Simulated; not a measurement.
# NiI2: Hubbard U from linear response, part 2 of 2

Wanted: U for Ni in NiI2 without fitting to experiment, with its cost and its spread between recipes.

functionals named at each step; plane waves, U on orthogonalised atomic orbitals unless named otherwise, collinear spin, no spin–orbit coupling.

So far, computed U (eV): step 5 (PBE, one cell) 5.45; step 6 (PBE, q-mesh 2×2×1) 5.60.

The database entry behind the starting cell differs from later determinations by our own check (an axis about 0.9 % short against later determinations), so it need not match the best structure at ambient conditions.

**7. PBE, shifted q-mesh 2×2×1**

Level of this step: PBE with U on Ni d by linear response, ortho-atomic projectors.

A mesh of wavevectors stands for a supercell in which the shifted site is farther from its images; shifted off q = 0, it leaves out the wavevector at which all images move together.

input.yaml

```yaml
crystal:
  lattice:
    - [1.946, 1.123523624, 6.544666667]
    - [-1.946, 1.123523624, 6.544666667]
    - [0.0, -4.494094496, 13.089333334]
  atoms:
    - { symbol: Ni, position: [0.0, 0.0, 0.0], spin: 1.7 }
    - { symbol: Ni, position: [0.0, 0.0, 0.5], spin: -1.7 }
    - { symbol: I, position: [0.25, 0.25, 0.125] }
    - { symbol: I, position: [0.25, 0.25, 0.625] }
    - { symbol: I, position: [0.75, 0.75, 0.375] }
    - { symbol: I, position: [0.75, 0.75, 0.875] }
magnetization:
  spin_polarized: true
kpoints:
  mp_grid: { grid: [8, 8, 4] }
hamiltonian:
  xc: pbe
  hubbard:
    sites: [{ species: Ni, l: d, u_eff: linear-response }]
    projectors: ortho-atomic
    lr: { qmesh: [2, 2, 1], qmesh_shift: [0.5, 0.5, 0.5] }
scf:
  occupations: { method: fermi_dirac, width: 0.05 }
output:
  eigenvalues: true
```

Run with:

```console
dft run input.yaml --threads 4 --pin off --max-ram 8192MiB --backend cpu --events-out ev --progress --plain --runs-dir out
```

Numbers of over 12 decimals in the logs are rounded to 6 here.

Log:

```text
Engine: dft, aarch64-unknown-linux-gnu
Pseudopotentials: kind: paw
Pseudopotential: Ni, paw, valence charge 18, recommended cutoff 420 eV (normal), Ni.paw
Pseudopotential: I, paw, valence charge 17, recommended cutoff 420 eV (normal), I.paw
Functional definition: PBE
  parameter kappa = 0.804
  parameter beta = 0.066725
  exchange = pbe_x(kappa = kappa, mu = beta*pi^2/3)
  correlation = pbe_c(beta = beta)
davidson cushion auto → off  (block headroom 13 ≥ Hubbard manifold empty extent 2; pin scf.eigensolver.cushion to override)
[...]
NSCF: frozen V_eff on 78 k-points
NSCF: frozen V_eff on 288 k-points
DFPT response loops at q = (0.25, 0.25, -0.5) (fractional): preconditioner auto → Kerker (q_TF=auto, 2.510 Å⁻¹) (partly filled bands, converged f_vac=0.060); β = 1.00, the filter's whole step (`scf.mixing.beta` (0.30) is not read by the response loops under this deck's `scf.mixing.preconditioner`; to damp them name `kerker` or `kerker_dos`, under which they read `scf.mixing.beta`, and type it under 1.00, their step now; both keys bind the ground state too); Broyden in place of MSR1
NSCF: frozen V_eff on 272 k-points
DFPT response loops at q = (0.25, -0.25, -0.5) (fractional): mixed as the last ones told, above
```

Run time: 9.4 min. Hardware: 4 threads of Arm Neoverse V2, shared host; peak memory 5.6 GiB.

The run was stopped unfinished when the time set aside for it ran out, so what it printed is not taken as a result.

**8. PBE, one cell, self-consistent**

The one-shot value comes from a state without U, which may be far from the corrected one. Cycling feeds each U back until it stands.

input.yaml: that of step 7 with these lines changed.

```diff
@@ -15,3 +15,3 @@
 kpoints:
-  mp_grid: { grid: [8, 8, 4] }
+  mp_grid: { grid: [5, 5, 3] }
 hamiltonian:
@@ -19,5 +19,5 @@
   hubbard:
-    sites: [{ species: Ni, l: d, u_eff: linear-response }]
+    sites: [{ species: Ni, l: d, u_eff: self-consistent }]
     projectors: ortho-atomic
-    lr: { qmesh: [2, 2, 1], qmesh_shift: [0.5, 0.5, 0.5] }
+    lr: { max_cycles: 12 }
 scf:
```

Log:

```text
[...]
LR-U cycle 1: input U_eff = [0.000, 0.000] eV
Crystal: 6 atoms, lattice volume = 171.709 Å³
Basis set: ecut = 420 eV, 3379 PW (Γ)
Bands: 65, of which v1, the nominal top of the filled ones, is band 52 counted from 1 (51 counted from 0)
Symmetry: 4 space group operations
[...]
k-points: 24 of 75
[...]
Starting moments: Σ|m| = 3.4 μB on 2 of 6 sites
[...]
k-point 0 ↑: bands = [... 48 lower, 7.8190, 7.8402, 7.9962, 7.9993, 9.5636, 9.5873, 11.6963, 12.0190, ... 9 higher]
  k-point 1 ↑: bands = [... 48 lower, 7.1450, 7.5830, 7.7224, 7.8619, 9.4373, 9.5216, 12.0587, 12.8139, ... 9 higher]
  k-point 2 ↑: bands = [... 48 lower, 6.7118, 7.4193, 7.5826, 7.7215, 9.2767, 9.5556, 12.2975, 12.7562, ... 9 higher]
  k-point 23 ↓: bands = [... 48 lower, 6.7860, 6.9179, 7.2401, 7.6524, 9.2659, 9.5751, 11.9264, 12.4654, ... 9 higher]
Occupation matrices written to <dir>
[key lines of the parts left out:]
SCF converged after 22 iterations
Magnetization: 0.0000 μB (52.0000 up, 52.0000 down)
Free energy (F): -41728.958273 eV
Fermi energy:    8.666887 eV
```

Elapsed: 2.2 min, on 4 threads; peak memory 2.4 GiB; 8.8 min of CPU time.

U by cycle:

```tsv
cycle	U put in (eV)	largest change (eV)
1	0	5.4
2	5.45	0.40
3	5.05	0.037
4	5.08	0.0047
```

The response of each shell:

```tsv
site	electrons	χ₀ (1/eV)	χ (1/eV)	U (eV)
Ni1	8.542	-0.2773	-0.1151	5.08
Ni2	8.542	-0.2773	-0.1151	5.08
```

For Ni1 the on-site elements alone give 1/χ₀ − 1/χ = 5.08 eV, the inverses of the full matrices 5.08 eV, and the program reports 5.08 eV. The state, moments and gap printed next belong to the closing SCF at this U.

This step gave:

- magnetization: 0 μB
- final state: antiferromagnetic
- largest moment: 1.476 μB

U on Ni is 5.08 eV here against 5.45 eV (-7 %) in the run that differs in self-consistency alone (PBE, one cell), at 1.5 times its CPU time. Both come from one cell, whose images are shifted too.

**9. All values together**

3 further runs (PBE, q-mesh 2×2×1, with V, PBE, q-mesh 2×2×1, with ligand U and PBE, q-mesh 2×2×1) did not converge, ran out of time or were refused, and are not shown.

```tsv
run	k-mesh	state of the response	U(Ni) (eV)	largest moment at that U (μB)	CPU time
PBE	8×8×4	-	0	1.25	83 s
PBE, one cell	5×5×3	chosen order	5.45	1.49	5.8 min
PBE, q-mesh 2×2×1	6×6×3	chosen order	5.60	1.50	26 min
PBE, one cell, self-consistent	5×5×3	chosen order	5.08	1.48	8.8 min
```

**10. What came out**

* U(Ni), one-shot value on the finest mesh: 5.60 eV
* U(Ni), self-consistent (one cell): 5.08 eV
* range of U(Ni) over these recipes: 5.08 to 5.60 eV

**Reading.** Linear response puts U for Ni in NiI2 at 5.6 eV (PBE, q-mesh 2×2×1), and the recipes tried spread from 5.1 to 5.6 eV. The cheapest one-shot value (PBE, one cell) is 5.45 eV and that on the finest mesh (PBE, q-mesh 2×2×1) 5.60 eV, -3 % apart, at 4.5 times the CPU time. Iterating U to self-consistency took 4 cycles and ends at 5.08 eV, against 5.45 eV in one shot on the same sampling. The magnetic states on which the responses were measured: chosen order; 2 starts finished among the 2 run to choose the order.

1 further run of the session is left out of this account and of its counts and ranges: runs hit by known faults of a program or its files, repeats, responses too ill-conditioned to give a U, cells squeezed past sense, harmless faults, or fits whose shells could not be counted again from the structure.

[Logs and program files are shortened in this print: banners, set-up blocks, solver, clock and traceback lines can be left out without a mark of their own.]

[Logs are printed without paths, hosts, clocks, repeated set-up lines and the standing remarks that a program may print on its own settings, such as how far it seeks lower states.]

[Hosts, paths, dates, database ids (printed as entryN), source tags and the programs' standing remarks are cut or masked in the printed files.]

[Where a cell is said to come from a database of computed structures, the database is the Materials Project.]
